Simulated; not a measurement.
# V_Cl (+1) in a 54-atom cell of NaCl (Fm-3m), part 2 of 2

Aim: the structure, spin and electronic states of V_Cl in NaCl (Fm-3m) with charge +1. The model is a cell of 54 host atoms with 1 Cl taken out.

Plane-wave PAW DFT, PBEsol; relaxation and single points of a defect supercell at fixed charge in a uniform background.

So far: The structure; Relaxation, PBEsol.

## (3) Single point on the relaxed structure

Level of this step: plane-wave PAW DFT, PBEsol; single point of a charged defect supercell on the structure relaxed with PBEsol; PAW set soft_1.

Defect states can disperse in a cell of this size, so the energy is taken again at a 2×2×2 shifted mesh, on the relaxed structure. This run also reports how far each state near the gap is spread.

The sampling is now a 2×2×2 shifted mesh.

qp1.point/input.yaml reads:

```yaml
crystal:
  checkpoint: "../qp1.relax.run"
  host: checkpoint
total_charge: 1
basis:
  ecutwfc: 420
  xc_grid: 2
hamiltonian:
  xc: pbesol
  pseudopotentials: { kind: paw, paw: { folder: soft_1 }, xc_functional: pbe }
kpoints:
  mp_grid: { grid: [2, 2, 2], shift: [0.5, 0.5, 0.5] }
scf:
  occupations: { method: fermi_dirac, width: 0.01 }
  max_iter: 60
output:
  forces: true
  eigenvalues: true
  charged_corrections:
    epsilon: 2.56
    static_epsilon: 6.02
    defect_position: [0.5, 0.5, 0.5]
  eigenstates: { localisation: true }
  populations: true
  band_densities: [{ bands: [v1, v1] }, { bands: [c1, c1] }]
  write_density: true
  write_potential: true
  volumetric_format: npy
  elf: true
checkpoint:
  read: "../qp1.relax.run"
  write: "../qp1.point.run"
  compress: false
  write_wavefunctions: false
  write_every: 100000
```

Run with:

```
dft run input.yaml --threads 4 --pin off --max-ram 7536MiB --backend cpu --events-out ev --progress --plain --runs-dir out
```

Numbers of over 12 decimals in the logs are rounded to 6 here.

The log of the run:

```text
[...]
crystal.checkpoint: the structure is that of <dir>, a `relax` run, at its step 4: its result, under pbesol at a charge of 1 e; 53 atoms read, 0 with a starting moment; crystal.structure_sha256 for this input is
[...]
Crystal: 53 atoms, lattice volume = 1186.628 Å³
Basis set: ecut = 420 eV, 23289 PW (Γ), exchange–correlation on 160×160×160 points (8 copies of the dense FFT grid, shifted against one another)
Bands: 265, of which v1, the nominal top of the filled ones, is band 212 counted from 1 (211 counted from 0)
Symmetry: 1 space group operations
[...]
k-points: 4 of 8 (time reversal used)
[...]
SCF iter   5: F=-67527.966818 eV  HF=-67527.966817 eV  |F-HF|=5.08e-8  |Δ(HF+E_count)|=   3.65e-7  Δρ=2.04e-6  dr2=4.27e-8  ethr=2.36e-11  ⟨swp⟩=15.2  Hψ=8748  notcnv=0
SCF 1 converged in 5 iterations: F = -67527.966818 eV  dr2 = 4.27e-8
[...]
WARN: The input density's exchange-correlation potential varies sharply where the density is thin. Do not read a vacuum level from v_tot or v_xc, or from such a field of the output density. [...]
SCF converged after 5 iterations
Free energy (F): -67527.966818 eV
[...]
Internal energy: -67527.966818 eV  (E = F + TS)
E sigma→0 (E₀):  -67527.966818 eV
Fermi energy:    3.440170 eV
[...]
--- Forces (eV/Å), atoms counted from 1 ---
  atom   1  Na    -0.00232647     0.00154840     0.00170163
  atom   2  Cl     0.00120922     0.00015367     0.00112329
  [... 7 atoms left out ...]
  atom  10  Cl    -0.00140893    -0.00130424    -0.00401170
  [... 1 atom left out ...]
  atom  12  Cl    -0.00024268     0.00000270     0.00055748
  [... 9 atoms left out ...]
  atom  22  Cl    -0.00447025    -0.00178925    -0.00007734
  [... 5 atoms left out ...]
  atom  28  Na    -0.00093818    -0.00175458     0.00692404
  atom  29  Cl     0.00010457    -0.00043600     0.00046132
  [... 2 atoms left out ...]
  atom  32  Na     0.00164712     0.00882556    -0.00010490
  [... 1 atom left out ...]
  atom  34  Na    -0.00773761     0.00041587    -0.00202894
  [... 9 atoms left out ...]
  atom  44  Na     0.00622497     0.00392326    -0.00000828
  [... 1 atom left out ...]
  atom  46  Na     0.00074301    -0.00884474    -0.00098607
  [... 3 atoms left out ...]
  atom  50  Na     0.00137716     0.00175493    -0.00887141
  [... 3 atoms left out ...]
  max |Σ_I F_I| component: 7.20e-6 eV/Å
--- Charged-cell corrections in eV (Makov–Payne, q = +1.000 e, ε = 2.560 of the electrons, 6.020 with the ions) ---
[...]
E_corr1          = +0.767273  (monopole, q²α_M/2εL)
  F Makov-Payne    = n/a  (the rows are of the electrons' constant alone; dft place-levels tells what screens the charge)
[...]
--- Band table (eV) ---
[...]
[... further k-points left out ...]
--- Löwdin populations: 53 sites ---
  site symbol       q [e]
     0     Na      8.3142
     1     Cl      7.6424
  [... 7 atoms left out ...]
     9     Cl      7.6434
  [... 1 atom left out ...]
    11     Cl      7.6434
  [... 9 atoms left out ...]
    21     Cl      7.6434
  [... 5 atoms left out ...]
    27     Na      8.2972
    28     Cl      7.6434
  [... 2 atoms left out ...]
    31     Na      8.2973
  [... 1 atom left out ...]
    33     Na      8.2972
  [... 9 atoms left out ...]
    43     Na      8.2972
  [... 1 atom left out ...]
    45     Na      8.2972
  [... 3 atoms left out ...]
    49     Na      8.2973
  [... 3 atoms left out ...]
  spilling = 0.002381 (of n_electrons = 424.000000)
--- Band densities, each state counted as filled ---
  window                                       electrons  max residual (eV)  cut levels
  bands: [v1, v1]                               2.000000             1.1e-9           1
  bands: [c1, c1]                               2.000000             1.8e-4           0
```

It took 90 s on 4 threads of Intel Xeon Platinum 8259CL at 2.50GHz (Skylake/Cascade Lake), shared host; peak memory 5.2 GiB.

The column dr2 measures how far the density is from self-consistency, as an energy; F and HF (Harris–Foulkes) agree once it is small.

Under PBEsol at a 2×2×2 shifted mesh the largest force component on this structure is 0.01 eV/Å.

States next to the filling edge at the first k-point, on the run's own zero (eigenstates.tsv). The participation number counts the atoms that a state is spread over, of 53; bands count from 0.

| spin | band | energy (eV) | occupation | participation | largest share on | share |
| --- | --- | --- | --- | --- | --- | --- |
| both | 206 | 0.818 | 2.00 | 22.7 | Cl4 | 0.08 |
| both | 207 | 0.842 | 2.00 | 19.8 | Cl53 | 0.10 |
| both | 208 | 0.875 | 2.00 | 25.7 | Cl20 | 0.07 |
| both | 209 | 0.876 | 2.00 | 25.6 | Cl51 | 0.06 |
| both | 210 | 0.994 | 2.00 | 24.8 | Cl20 | 0.07 |
| both | 211 | 0.994 | 2.00 | 24.8 | Cl51 | 0.06 |
| both | 212 | 5.879 | 0.00 | 26.0 | Na44 | 0.07 |
| both | 213 | 6.910 | 0.00 | 34.7 | Na44 | 0.06 |
| both | 214 | 7.531 | 0.00 | 49.6 | Na32 | 0.03 |
| both | 215 | 7.880 | 0.00 | 37.6 | Na28 | 0.06 |
| both | 216 | 7.880 | 0.00 | 37.6 | Na46 | 0.06 |

Under PBEsol at the first k-point of a 2×2×2 shifted mesh, the highest filled state is spread over 25 of 53 atoms, and the lowest empty one, 4.88 eV above it, is spread over 26 of 53 atoms.

Valence electrons by atom (Löwdin), nearest atoms first, with the excess over far atoms of the same element, which can also hold differences between inequivalent host sites (the log counts sites from 0):

| atom | distance from the centre (Å) | electrons | excess |
| --- | --- | --- | --- |
| Na28 | 3.03 | 8.297 | -0.011 |
| Na34 | 3.03 | 8.297 | -0.011 |
| Na46 | 3.04 | 8.297 | -0.011 |
| Na44 | 3.04 | 8.297 | -0.011 |
| Na32 | 3.04 | 8.297 | -0.011 |
| Na50 | 3.04 | 8.297 | -0.011 |
| Cl10 | 3.88 | 7.643 | 0.001 |
| Cl22 | 3.89 | 7.643 | 0.001 |

Smooth density of the highest filled band in the ac plane at fractional y = 0.500, through the centre, with atoms of Cl within 0.45 Å of it.

Values in units of 1e-2 Å⁻³, 13 rows by 16 columns, each cell a mean:
```
0.0 0.1 0.1 0.0 0.0 0.0 0.1 0.1 0.0 0.0 0.0 0.1 0.3 0.1 0.0 0.0
0.0 0.3 0.5 0.3 0.0 0.0 0.3 0.6 0.1 0.0 0.0 0.2 1.1 0.6 0.2 0.0
0.0 0.1 0.4 0.5 0.2 0.0 0.1 0.2 0.5 0.5 0.0 0.0 0.3 0.7 1.0 0.1
0.0 0.0 0.1 0.2 0.1 0.0 0.0 0.0 0.1 0.2 0.0 0.0 0.0 0.2 0.4 0.1
0.0 0.1 0.0 0.0 0.0 0.0 0.0 0.0 0.0 0.0 0.0 0.0 0.1 0.0 0.0 0.0
0.0 0.3 0.6 0.1 0.0 0.0 0.0 0.0 0.0 0.0 0.0 0.1 0.6 0.3 0.0 0.0
0.0 0.1 0.3 0.4 0.1 0.0 0.0 0.0 0.0 0.0 0.0 0.0 0.2 0.4 0.2 0.0
0.0 0.0 0.1 0.5 0.2 0.0 0.0 0.0 0.0 0.0 0.0 0.0 0.0 0.4 0.4 0.1
0.0 0.0 0.0 0.0 0.0 0.0 0.0 0.0 0.0 0.0 0.0 0.0 0.0 0.0 0.0 0.0
0.1 0.5 0.4 0.1 0.0 0.0 0.2 0.3 0.0 0.0 0.0 0.1 0.3 0.2 0.0 0.0
0.0 0.6 0.9 0.5 0.1 0.0 0.2 0.6 0.3 0.2 0.0 0.1 0.5 0.4 0.3 0.0
0.0 0.1 0.4 1.1 0.4 0.0 0.0 0.0 0.3 0.4 0.1 0.0 0.1 0.4 0.3 0.1
0.0 0.0 0.0 0.1 0.1 0.0 0.0 0.0 0.0 0.0 0.0 0.0 0.0 0.0 0.0 0.0
```
Columns run along a (11.9 Å), rows up along c (11.9 Å). Atoms in or near the plane, at fractional coordinates: Cl at (0.17, 0.17), Cl at (0.17, 0.50), Cl at (0.17, 0.83), Cl at (0.50, 0.17), Cl at (0.50, 0.83), Cl at (0.83, 0.17), Cl at (0.83, 0.50), Cl at (0.83, 0.83).

Smooth density of the lowest empty band in the ac plane at fractional y = 0.500, through the centre, with atoms of Cl within 0.45 Å of it.

Ten steps, logarithmic in the rise over the least value, from '0' (0.01 × 1e-2 Å⁻³) to '9' (3.13 × 1e-2 Å⁻³), each cell a mean:
```
444432222222234444443321101122334
445542111221123455443321001001233
344554210111013455443321134321123
222344663022025654322221034343012
221046886123324787630121013444201
121015776235554367740012100233101
122110122357777643210112221100001
221112335678888877643322122222222
321001356788999998876531001233333
332022136789999999987641131133444
444346644688999999998863477334444
445555874578999999999875378555554
444554686267899999999987447754544
444432465246889999999987643553334
333332100025678999999988753100023
233332211123567788999887654211112
211111222222223567788776432111122
100110011221014434567664245300122
100344200121026887434541478751012
210243430122213567731331378652122
221134442012333455540121035455433
332102331012344455310011100145544
433221000012344455432222211234444
443332111122344444443222112223444
```
Columns run along a (11.9 Å), rows up along c (11.9 Å). Atoms in or near the plane, at fractional coordinates: Cl at (0.17, 0.17), Cl at (0.17, 0.50), Cl at (0.17, 0.83), Cl at (0.50, 0.17), Cl at (0.50, 0.83), Cl at (0.83, 0.17), Cl at (0.83, 0.50), Cl at (0.83, 0.83).

Valence density in the ac plane at fractional y = 0.500, through the centre, with atoms of Cl within 0.45 Å of it. It is the smooth field of the valence electrons, not physical close to the nuclei.

Ten even steps from '0' (0.0 e/Å³) to '9' (1.6 e/Å³), each cell a mean:
```
000000000000000000000000000000000
001222100000012221000000133210000
002588620000136985200001379962000
002696873000027968720000279587200
000378796200013877951000037889510
000025885200001368841000002577410
000001122100000012221000000012110
000000000000000000000000000000000
000000000000000000000000000000000
001232100000000000000001233210000
002699731000000000000001379852000
001595783100000000000000388596200
000269896200000000000000148889410
000014775200000000000000012576310
000000111100000000000000000111100
000000000000000000000000000000000
000000000000001000000000010000000
001332100000023431000001234210000
013799620000137997310001389962000
002795873000026957830000279487200
000378895100002698951000137899410
000025774100000146641000002466310
000000111100000001110000000011100
000000000000000000000000000000000
```
Columns run along a (11.9 Å), rows up along c (11.9 Å). Atoms in or near the plane, at fractional coordinates: Cl at (0.17, 0.17), Cl at (0.17, 0.50), Cl at (0.17, 0.83), Cl at (0.50, 0.17), Cl at (0.50, 0.83), Cl at (0.83, 0.17), Cl at (0.83, 0.50), Cl at (0.83, 0.83).

From the caveats of place-levels on the PBEsol run of this state at a 2×2×2 shifted mesh, each cut to its opening words:

- charge +1: its alignment with the host at atomic sites is doubtful: the cell is too small to show whether the defect's potential has decayed: take a larger one

## (4) What came out

| Property | Result |
| --- | --- |
| charge | +1 |
| total moment | none, the run has no spin polarisation |
| energy gained in the first finished relaxation of this state as set up | 0.80 eV, from the randomly displaced start |
| largest displacement from the ideal sites | 0.24 Å |
| atoms nearest to the centre | Na 3.03, Na 3.03, Na 3.04, Na 3.04, Na 3.04, Na 3.04 Å |
| correction by place-levels, image charge and alignment (PBEsol) | 0.15 eV |
| highest filled state at the first k-point | spread over 25 of 53 atoms |
| lowest empty state at the first k-point | 4.88 eV above it, spread over 26 of 53 atoms |

What this shows: At charge +1 the cell relaxes by 0.80 eV from its start (a figure that depends in part on that start) in its first finished relaxation; after the last one (PBEsol) atoms stand up to 0.24 Å from the ideal sites; at the first k-point the highest filled state is spread over 25 of 53 atoms and the lowest empty one lies 4.88 eV above it. place-levels (PBEsol) holds charge +1 at 0 μB, and puts (+1/0) at 4.08 eV above the valence top, with a gap of 5.01 eV. The energy fell by 0.798 eV from the randomly displaced start; against the sites as typed, Na32 ends farthest off, by 0.24 Å, once the mean shift is taken out. Against a neutral run at the same places, place-levels reads the difference in charge as narrow (1.18 Å where it is widest against the cell, wide from 1.68 Å); the carrier so read can be that of either run. Limits: PBEsol makes the gap too small and tends to spread out bound carriers.

[Logs are printed without paths, hosts, clocks, repeated set-up lines and the standing remarks that a program may print on its own settings, such as how far it seeks lower states.]

[Hosts, paths, dates, database ids (printed as entryN), source tags and the programs' standing remarks are cut or masked in the printed files.]

[A defect's name tells the site on which it was built; relaxed atoms can leave that site.]

[For some hosts the program warned that the k-mesh of the response run may be too coarse for force constants and the static dielectric constant; such warnings are not shown here.]
